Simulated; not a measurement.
# MgF2 (P4_2/mnm): Ga_Mg, q = 0

Aim: the structure, spin and electronic states of Ga_Mg in MgF2 (P4_2/mnm) with charge 0. The model is a cell of 72 host atoms with 1 Mg taken out and 1 Ga put in.

Calculated with an electronic-structure code; plane-wave PAW DFT, PBEsol; relaxation and single points of a defect supercell.

## Step 1: Starting point

The cell holds 72 atoms: 23 Mg, 48 F and 1 Ga. Its edges and angles: a = 9.279 Å, b = 9.279 Å, c = 9.191 Å, α = 90.0°, β = 90.0°, γ = 90.0°. It derives from MgF2 (space group P4_2/mnm). Nearest the centre at fractional (0.500, 0.500, 0.667): Ga68 at 0.00 Å, F15 at 1.99 Å, F71 at 1.99 Å, F28 at 2.00 Å, F54 at 2.00 Å, F34 at 2.00 Å, F48 at 2.00 Å, Mg62 at 3.06 Å.

Structure file:

```xyz
72
Lattice="9.2787 0.0000 0.0000 0.0000 9.2787 0.0000 0.0000 0.0000 9.1909" Properties=species:S:1:pos:R:3 pbc="T T T"
Mg    2.3197    2.3197    1.5318
Mg    0.0000    0.0000    0.0000
F     3.2315    3.2315    0.0000
F     3.7276    0.9118    1.5318
F     1.4079    1.4079    0.0000
F     0.9118    3.7276    1.5318
Mg    2.3197    2.3197    4.5955
Mg    0.0000    0.0000    3.0636
F     3.2315    3.2315    3.0636
F     3.7276    0.9118    4.5955
F     1.4079    1.4079    3.0636
F     0.9118    3.7276    4.5955
Mg    2.3197    2.3197    7.6591
Mg    0.0000    0.0000    6.1273
F     3.2315    3.2315    6.1273
F     3.7276    0.9118    7.6591
F     1.4079    1.4079    6.1273
F     0.9118    3.7276    7.6591
Mg    2.3197    6.9591    1.5318
Mg    0.0000    4.6394    0.0000
F     3.2315    7.8709    0.0000
F     3.7276    5.5512    1.5318
F     1.4079    6.0472    0.0000
F     0.9118    8.3669    1.5318
Mg    2.3197    6.9591    4.5955
Mg    0.0000    4.6394    3.0636
F     3.2315    7.8709    3.0636
F     3.7276    5.5512    4.5955
F     1.4079    6.0472    3.0636
F     0.9118    8.3669    4.5955
Mg    2.3197    6.9591    7.6591
Mg    0.0000    4.6394    6.1273
F     3.2315    7.8709    6.1273
F     3.7276    5.5512    7.6591
F     1.4079    6.0472    6.1273
F     0.9118    8.3669    7.6591
Mg    6.9591    2.3197    1.5318
Mg    4.6394    0.0000    0.0000
F     7.8709    3.2315    0.0000
F     8.3669    0.9118    1.5318
F     6.0472    1.4079    0.0000
F     5.5512    3.7276    1.5318
Mg    6.9591    2.3197    4.5955
Mg    4.6394    0.0000    3.0636
F     7.8709    3.2315    3.0636
F     8.3669    0.9118    4.5955
F     6.0472    1.4079    3.0636
F     5.5512    3.7276    4.5955
Mg    6.9591    2.3197    7.6591
Mg    4.6394    0.0000    6.1273
F     7.8709    3.2315    6.1273
F     8.3669    0.9118    7.6591
F     6.0472    1.4079    6.1273
F     5.5512    3.7276    7.6591
Mg    6.9591    6.9591    1.5318
Mg    4.6394    4.6394    0.0000
F     7.8709    7.8709    0.0000
F     8.3669    5.5512    1.5318
F     6.0472    6.0472    0.0000
F     5.5512    8.3669    1.5318
Mg    6.9591    6.9591    4.5955
Mg    4.6394    4.6394    3.0636
F     7.8709    7.8709    3.0636
F     8.3669    5.5512    4.5955
F     6.0472    6.0472    3.0636
F     5.5512    8.3669    4.5955
Mg    6.9591    6.9591    7.6591
Ga    4.6394    4.6394    6.1273
F     7.8709    7.8709    6.1273
F     8.3669    5.5512    7.6591
F     6.0472    6.0472    6.1273
F     5.5512    8.3669    7.6591
```

Screening for the image-charge correction: ε∞ = (2.03, 2.03, 2.06), ε0 = (5.73, 5.73, 4.84), from a response run on this crystal (DFPT, PBEsol) at that run's own cell.

The cell's shortest repeat is 9.2 Å.

The total moment is held at 1 μB.

## Step 2: Relaxing the atoms, PBEsol

Random displacements of about 0.05 Å break the site symmetry at the start, so that the relaxation can reach a distorted minimum if there is one. Forces are taken at one point at (¼, ¼, ¼). The electron count is odd, so at least one spin is unpaired; this run locks the moment at 1 μB.

Contents of q0_M1.relax/input.yaml:

```yaml
crystal:
  lattice:
    - [4.63936861, 0.0, 0.0]
    - [0.0, 4.63936861, 0.0]
    - [0.0, 0.0, 3.06364118]
  atoms:
    - { symbol: Mg, position: [0.5, 0.5, 0.5] }
    - { symbol: Mg, position: [0.0, 0.0, 0.0] }
    - { symbol: F, position: [0.69653738, 0.69653738, 0.0] }
    - { symbol: F, position: [0.80346262, 0.19653738, 0.5] }
    - { symbol: F, position: [0.30346262, 0.30346262, 0.0] }
    - { symbol: F, position: [0.19653738, 0.80346262, 0.5] }
  supercell: [2, 2, 3]
  defects: [{ substitution: { at: 67, symbol: Ga } }]
basis:
  ecutwfc: 420
  xc_grid: 2
hamiltonian:
  xc: pbesol
  pseudopotentials: { kind: paw, paw: { folder: soft_1 }, xc_functional: pbe }
kpoints:
  mp_grid: { grid: [1, 1, 1], shift: [0.25, 0.25, 0.25] }
magnetization:
  spin_polarized: true
  initial_magnetization: 1
  spin_locking: { lock_magnetization: hard }
scf:
  occupations: { method: fixed }
  max_iter: 100
output:
  forces: true
  charged_corrections: { epsilon: [2.03, 2.03, 2.06], static_epsilon: [5.73, 5.73, 4.84] }
relax:
  f_tol: 0.02
  max_steps: 80
  random_displacement: { amplitude: 0.05, seed: 1492 }
checkpoint:
  write: "../q0_M1.relax.run"
  compress: false
  write_wavefunctions: true
  write_every: 100000
```

Started as:

```
> dft run input.yaml --threads 4 --pin off --max-ram 7536MiB --backend cpu --events-out ev --progress --plain --runs-dir out
```

Numbers of over 12 decimals in the logs are rounded to 6 here.

Output:

```text
[... repeated set-up lines and file paths are left out, and long positions are rounded to six places ...]
Engine: dft, aarch64-unknown-linux-gnu
Pseudopotentials: kind: paw
Pseudopotential: Mg, paw, valence charge 10, recommended cutoff 420 eV (normal), soft_1/Mg.paw
Pseudopotential: F, paw, valence charge 7, recommended cutoff 420 eV (normal), soft_1/F.paw
Pseudopotential: Ga, paw, valence charge 13, recommended cutoff 420 eV (normal), soft_1/Ga.paw
Functional definition: PBEsol
  exchange = pbesol_x
  correlation = pbesol_c
Crystal: 72 atoms, lattice volume = 791.292 Å³
Basis set: ecut = 420 eV, 15483 PW (Γ), exchange–correlation on 128×128×128 points (8 copies of the dense FFT grid, shifted against one another)
Bands: 362, of which v1, the nominal top of the filled ones, is band 290 counted from 1 (289 counted from 0)
Symmetry: 1 space group operations
k-points: 1
Non-local potential: Mg, projectors of the file, l = 0: 3, l = 1: 2, l = 2: 1
Non-local potential: F, projectors of the file, l = 0: 2, l = 1: 2, l = 2: 1
Non-local potential: Ga, projectors of the file, l = 0: 2, l = 1: 2, l = 2: 3, l = 3: 1
PAW form: soft (Blöchl's): semilocal exchange-correlation on the pseudo side does not see the compensation charge
PAW frozen core: Mg, regenerated for the run's functional, and the local potential with it (the file was generated under x = pbe(κ = 0.804, μ = 0.219515), c = pbe(β = 0.066725))
PAW frozen core: F, regenerated for the run's functional, and the local potential with it (the file was generated under x = pbe(κ = 0.804, μ = 0.219515), c = pbe(β = 0.066725))
PAW frozen core: Ga, regenerated for the run's functional, and the local potential with it (the file was generated under x = pbe(κ = 0.804, μ = 0.219515), c = pbe(β = 0.066725))
PAW one-centre angular grid: Mg, 110 points (default); XC on 64 Gauss nodes
PAW one-centre angular grid: F, 110 points (default); XC on 64 Gauss nodes
PAW one-centre angular grid: Ga, 590 points (default); XC on 64 Gauss nodes
Initial density: superposition of atomic densities (chi_scale 0.1, normalization cell, long waves kept (reshape's long-wave potential 0.15 eV rms))
Starting moments: Σ|m| = 1 μB on 72 of 72 sites
Initial wavefunctions: pseudopotential atomic-orbital guess
Functional: x = pbesol(κ = 0.804, μ = 0.123457), c = pbesol(β = 0.046)
SCF iter   1: F=—  HF=-86282.456057 eV  |F-HF|=—  |Δ(HF+E_count)|=         —  Δρ=6.12e-2 (↑5.85e-2 ↓6.12e-2)  dr2=7.50e1  dr2_m=1.73e-1  M=1.000 μB ∫|m|=1.097 μB  β_m=0.30  ethr=3.10e-3  ⟨swp⟩=5.0  Hψ=2436  notcnv=0  defer=138
preconditioner: auto → Resta (q_TF=auto, 2.590 Å⁻¹)  ε∞=3.0  [insulator: Δε(μ)=1.575 eV  Ē_g=18.645 eV  n_scr=250 (ndim 8)  ℏωp=26.2 eV  f_vac=0.004  ε∞_Penn≈3.0]
spin=Collinear: Resta preconditioning applied to the charge; magnetization (m = ρ↑ − ρ↓) channel mixes plain (no charge-response kernel on spin).
SCF iter   2: F=—  HF=-86264.607708 eV  |F-HF|=—  |Δ(HF+E_count)|=    1.78e1  Δρ=3.58e-2 (↑3.37e-2 ↓3.58e-2)  dr2=2.91e1  dr2_m=9.34e-2  M=1.000 μB ∫|m|=1.107 μB  β_m=0.49  ethr=3.10e-3  ⟨swp⟩=2.5  Hψ=1317  notcnv=0  defer=136
SCF iter   3: F=—  HF=-86256.313445 eV  |F-HF|=—  |Δ(HF+E_count)|=    8.29e0  Δρ=1.04e-2 (↑9.86e-3 ↓1.04e-2)  dr2=3.68e0  dr2_m=1.29e-2  M=1.000 μB ∫|m|=1.127 μB  β_m=0.62  ethr=3.10e-3  ⟨swp⟩=3.0  Hψ=1245  notcnv=0  defer=139
SCF iter   4: F=—  HF=-86255.472021 eV  |F-HF|=—  |Δ(HF+E_count)|=   8.41e-1  Δρ=2.60e-3 (↑2.60e-3 ↓2.44e-3)  dr2=1.99e-1  dr2_m=2.51e-4  M=1.000 μB ∫|m|=1.150 μB  β_m=0.72  ethr=6.36e-4  ⟨swp⟩=3.0  Hψ=1095  notcnv=0  defer=139
SCF iter   5: F=—  HF=-86255.486773 eV  |F-HF|=—  |Δ(HF+E_count)|=   1.48e-2  Δρ=1.03e-3 (↑1.00e-3 ↓1.03e-3)  dr2=2.24e-2  dr2_m=3.34e-5  M=1.000 μB ∫|m|=1.144 μB  β_m=0.74  ethr=3.43e-5  ⟨swp⟩=3.0  Hψ=1163  notcnv=0  defer=141
SCF iter   6: F=—  HF=-86255.490952 eV  |F-HF|=—  |Δ(HF+E_count)|=   4.18e-3  Δρ=5.33e-4 (↑4.97e-4 ↓5.33e-4)  dr2=5.14e-3  dr2_m=8.23e-6  M=1.000 μB ∫|m|=1.144 μB  β_m=0.70  ethr=3.88e-6  ⟨swp⟩=2.5  Hψ=988  notcnv=0  defer=141
SCF iter   7: F=—  HF=-86255.493645 eV  |F-HF|=—  |Δ(HF+E_count)|=   2.69e-3  Δρ=1.05e-4 (↑1.05e-4 ↓9.74e-5)  dr2=2.75e-4  dr2_m=8.26e-7  M=1.000 μB ∫|m|=1.143 μB  β_m=0.85  ethr=8.87e-7  ⟨swp⟩=2.0  Hψ=1090  notcnv=0  defer=141
SCF iter   8: F=—  HF=-86255.494096 eV  |F-HF|=—  |Δ(HF+E_count)|=   4.51e-4  Δρ=5.73e-5 (↑5.73e-5 ↓5.49e-5)  dr2=5.84e-5  dr2_m=2.33e-7  M=1.000 μB ∫|m|=1.143 μB  β_m=0.71  ethr=4.75e-8  ⟨swp⟩=2.0  Hψ=983  notcnv=0  defer=141
SCF iter   9: F=-86255.494080 eV  HF=-86255.494078 eV  |F-HF|=2.53e-6  |Δ(HF+E_count)|=   1.85e-5  Δρ=8.61e-6 (↑7.86e-6 ↓8.61e-6)  dr2=1.69e-6  dr2_m=1.35e-8  M=1.000 μB ∫|m|=1.143 μB  ethr=1.73e-9  ⟨swp⟩=2.0  Hψ=2106  notcnv=0
SCF 1 converged in 9 iterations: F = -86255.494080 eV  dr2 = 1.69e-6
  greatest PAW one-centre occupation: 1.000 electrons in one spin orbital (limit 2), on the Mg atom at site 42 (counted from 0), in its partial waves of l = 0
relax step   1: F+E_penalty+E_count = -86255.49408021 eV  Δ(F+E_penalty+E_count) = +0.000e0 eV  max|allowed force component| = 1.097e0 eV/Å  Δτ_max = 0.0000 Å  (9 SCF iters, dr2 threshold 1.00e-5 eV, accepted)
[... the SCF cycles and remarks between the steps are left out from here to the last step ...]
relax step   2: F+E_penalty+E_count = -86256.10087797 eV  Δ(F+E_penalty+E_count) = -6.068e-1 eV  max|allowed force component| = 7.434e-1 eV/Å  Δτ_max = 0.0523 Å  (5 SCF iters, dr2 threshold 7.52e-5 eV, accepted)
relax step   3: F+E_penalty+E_count = -86256.59198254 eV  Δ(F+E_penalty+E_count) = -4.911e-1 eV  max|allowed force component| = 4.760e-2 eV/Å  Δτ_max = 0.1061 Å  (6 SCF iters, dr2 threshold 3.45e-5 eV, accepted)
SCF iter   1: F=—  HF=-86256.593281 eV  |F-HF|=—  |Δ(HF+E_count)|=         —  Δρ=5.70e-4 (↑5.20e-4 ↓5.70e-4)  dr2=3.97e-3  dr2_m=5.15e-5  M=1.000 μB ∫|m|=1.160 μB  β_m=0.30  ethr=7.47e-6  ⟨swp⟩=5.0  Hψ=1289  notcnv=0  defer=141
SCF iter   2: F=—  HF=-86256.592920 eV  |F-HF|=—  |Δ(HF+E_count)|=   3.62e-4  Δρ=4.07e-4 (↑3.71e-4 ↓4.07e-4)  dr2=2.06e-3  dr2_m=2.60e-5  M=1.000 μB ∫|m|=1.160 μB  β_m=0.65  ethr=6.85e-7  ⟨swp⟩=1.0  Hψ=774  notcnv=0  defer=141
SCF iter   3: F=—  HF=-86256.592614 eV  |F-HF|=—  |Δ(HF+E_count)|=   3.06e-4  Δρ=3.84e-5 (↑3.74e-5 ↓3.84e-5)  dr2=2.56e-5  dr2_m=1.06e-7  M=1.000 μB ∫|m|=1.159 μB  β_m=0.64  ethr=3.55e-7  ⟨swp⟩=2.0  Hψ=1125  notcnv=0  defer=141
SCF iter   4: F=—  HF=-86256.594454 eV  |F-HF|=—  |Δ(HF+E_count)|=   1.84e-3  Δρ=1.68e-5 (↑1.59e-5 ↓1.68e-5)  dr2=3.98e-6  dr2_m=1.46e-8  M=1.000 μB ∫|m|=1.160 μB  β_m=0.71  ethr=4.43e-9  ⟨swp⟩=2.0  Hψ=1074  notcnv=0  defer=136
SCF iter   5: F=—  HF=-86256.594455 eV  |F-HF|=—  |Δ(HF+E_count)|=   1.18e-6  Δρ=6.30e-6 (↑6.30e-6 ↓6.28e-6)  dr2=7.07e-7  dr2_m=2.50e-9  M=1.000 μB ∫|m|=1.160 μB  β_m=0.77  ethr=6.87e-10  ⟨swp⟩=2.0  Hψ=976  notcnv=0  defer=136
SCF iter   6: F=—  HF=-86256.594455 eV  |F-HF|=—  |Δ(HF+E_count)|=   2.62e-7  Δρ=2.40e-6 (↑2.36e-6 ↓2.40e-6)  dr2=1.21e-7  dr2_m=4.98e-10  M=1.000 μB ∫|m|=1.160 μB  β_m=0.70  ethr=1.22e-10  ⟨swp⟩=2.0  Hψ=1039  notcnv=0  defer=136
SCF iter   7: F=-86256.594455 eV  HF=-86256.594455 eV  |F-HF|=4.51e-10  |Δ(HF+E_count)|=  8.73e-10  Δρ=6.40e-7 (↑6.30e-7 ↓6.40e-7)  dr2=9.96e-9  dr2_m=9.55e-11  M=1.000 μB ∫|m|=1.160 μB  ethr=1.73e-11  ⟨swp⟩=3.0  Hψ=1864  notcnv=0
SCF 4 converged in 7 iterations: F = -86256.594455 eV  dr2 = 9.96e-9
relax step   4: F+E_penalty+E_count = -86256.59445544 eV  Δ(F+E_penalty+E_count) = -2.473e-3 eV  max|allowed force component| = 4.817e-3 eV/Å  Δτ_max = 0.0078 Å  (7 SCF iters, accepted)
NSCF: frozen V_eff on 1 k-points
the band table was solved once a step of the walk had ended and its energy, with any forces and stress, was formed, with the checks that follow a solve (3021 applications of the Hamiltonian). They found nothing against the state; [...]
SCF converged after 7 iterations
Stability checked in part: among states of this total moment the steps that led to this state did not find it unstable. No probe was made; neither looks for a lower state of another moment (fixed_total_moment; see scf.lower_state_search)
Magnetization: 1.0000 μB (290.0000 up, 289.0000 down)
Absolute magnetization: 1.0314 μB (∫|ρ↑−ρ↓|, with the PAW one-centre terms)
Spin contamination: 0.0007 ħ² per cell (⟨S²⟩ above its minimum at these occupations)
Per-site moments (μB) at R_I (Å): [(6.577905282900318e-5, 0.820538), (1.6624477144185933e-5, 0.817445), (0.000671547, 0.822513), [... 69 left out ...]
Free energy (F): -86256.594455 eV
Harris-Foulkes:  -86256.594455 eV  (|F-HF|=4.51e-10)
Internal energy: -86256.594455 eV  (E = F + TS)
E sigma→0 (E₀):  -86256.594455 eV
Fermi energy:    7.057455 (↑ 7.057455, ↓ 2.181674) eV
--- Per-component energies (eV) ---
  E_band       = -9586.151501
  E_kinetic    = 11289.720591
  E_local      = -65991.814411  (includes V_loc(G=0)·N_el)
  E_nonlocal   = 8599.341064
  E_hartree    = 23486.034034
  E_xc         = -4343.590742
  E_vxc        = -5585.172282  (∫ρ·V_xc dr)
  E_paw        = -18133.886267  (= ΣΔE_a)
  E_vpaw       = -4870.323444  (= ΣTr[D̂ρ^β])
  E_aug_tail   = 0.029573  (compensation charges beyond the density's cutoff)
  E_ewald      = -41166.682358
  E_core_change = 4.254060  (= ΣΔE_core)
  E_smearing   = -0.000000  (= −TS)
  E_closure    = -0.000000  (closes the sum)
  Σ components = -86256.594455   (vs F -86256.594455, Δ=0.00e0)
--- Forces (eV/Å), atoms counted from 1 ---
  atom   1  Mg     0.00288987     0.00339837     0.00206885
  atom   2  Mg     0.00265172     0.00278656     0.00222736
  [... 12 atoms left out ...]
  atom  15  F     -0.00194572     0.00015257    -0.00027695
  [... 12 atoms left out ...]
  atom  28  F      0.00092115     0.00184503    -0.00133340
  [... 5 atoms left out ...]
  atom  34  F      0.00102437    -0.00060025     0.00162991
  atom  35  F     -0.00015418     0.00135542     0.00033980
  [... 12 atoms left out ...]
  atom  48  F      0.00135725     0.00067889    -0.00064653
  [... 5 atoms left out ...]
  atom  54  F      0.00168432    -0.00006736     0.00073451
  [... 1 atom left out ...]
  atom  56  Mg    -0.00343516    -0.00260599    -0.00481687
  [... 5 atoms left out ...]
  atom  62  Mg    -0.00261329    -0.00271239     0.00429616
  [... 5 atoms left out ...]
  atom  68  Ga     0.00199330    -0.00395684    -0.00059410
  [... 2 atoms left out ...]
  atom  71  F      0.00031405     0.00100468    -0.00025703
  [... 1 atom left out ...]
  max |Σ_I F_I| component: 1.04e-4 eV/Å
--- Band table (eV) ---
  k-point 0 ↑: bands = ["-68.1681", "-68.1672", "-68.1570", "-68.1560", [... 354 left out ...] "17.8481", "17.8569", "17.8942", "17.9355"]
  k-point 0 ↓: bands = ["-68.1680", "-68.1671", "-68.1563", "-68.1553", [... 354 left out ...] "17.8650", "17.8824", "17.9096", "17.9518"]
--- Relaxed structure (4 steps of the walk, 4 accepted, 0 SCFs on fresh bases) ---
  F+E_penalty+E_count = -86256.59445544 eV   max|allowed force component| = 4.817e-3 eV/Å
  atoms:
    - { symbol: Mg, position: [0.250729, 0.250231, 0.166634] }
    - { symbol: Mg, position: [0.000490, -2.7835045650634094e-6, 0.000861] }
    [... 12 atoms left out ...]
    - { symbol: F, position: [0.342482, 0.341814, 0.666658] }
    [... 12 atoms left out ...]
    - { symbol: F, position: [0.398191, 0.602249, 0.487798] }
    [... 5 atoms left out ...]
    - { symbol: F, position: [0.398192, 0.602279, 0.845555] }
    - { symbol: F, position: [0.152470, 0.652039, 0.666656] }
    [... 12 atoms left out ...]
    - { symbol: F, position: [0.602660, 0.397752, 0.487928] }
    [... 5 atoms left out ...]
    - { symbol: F, position: [0.602624, 0.397745, 0.845397] }
    [... 1 atom left out ...]
    - { symbol: Mg, position: [0.500541, 0.500032, 0.003503] }
    [... 5 atoms left out ...]
    - { symbol: Mg, position: [0.500544, 0.500019, 0.329844] }
    [... 5 atoms left out ...]
    - { symbol: Ga, position: [0.500378, 0.500158, 0.666664] }
    [... 2 atoms left out ...]
    - { symbol: F, position: [0.658675, 0.658128, 0.666640] }
    [... 1 atom left out ...]
```

The job ended after 1.9 min (4 threads of Arm Neoverse V1, shared host; peak memory 3.2 GiB).

Relaxation path:

```tsv
step	energy less that of the first step (eV)	largest force component (eV/Å)
1	0.0000	1.0973
2	-0.6068	0.7434
3	-1.0979	0.0476
4	-1.1004	0.0048
```

The atoms that moved most (Å, from the sites as typed, ahead of the random displacement, the mean shift of all atoms taken out):

```tsv
atom	dx	dy	dz	length
F34	-0.038	0.037	0.112	0.124
F28	-0.038	0.037	-0.112	0.124
F54	0.036	-0.037	0.111	0.122
F48	0.036	-0.037	-0.111	0.122
F71	0.060	0.059	0.000	0.084
F15	-0.058	-0.060	0.000	0.084
Mg61	0.025	0.025	-0.018	0.039
Mg67	0.025	0.024	0.018	0.039
```

The largest force component ends at 0.0048 eV/Å, within the tolerance of 0.02 eV/Å. The energy fell by 1.10 eV, counted from the randomly displaced start.

Neighbours of Ga68 at the end:

```tsv
atom	distance (Å)
F15	2.075
F71	2.075
F28	2.121
F34	2.121
F54	2.122
F48	2.122
Mg62	3.096
Mg56	3.096
```

(Continued in part 2 of 2.)

[Logs are printed without paths, hosts, clocks, repeated set-up lines and the standing remarks that a program may print on its own settings, such as how far it seeks lower states.]

[Hosts, paths, dates, database ids (printed as entryN), source tags and the programs' standing remarks are cut or masked in the printed files.]

[A defect's name tells the site on which it was built; relaxed atoms can leave that site.]

[For some hosts the program warned that the k-mesh of the response run may be too coarse for force constants and the static dielectric constant; such warnings are not shown here.]
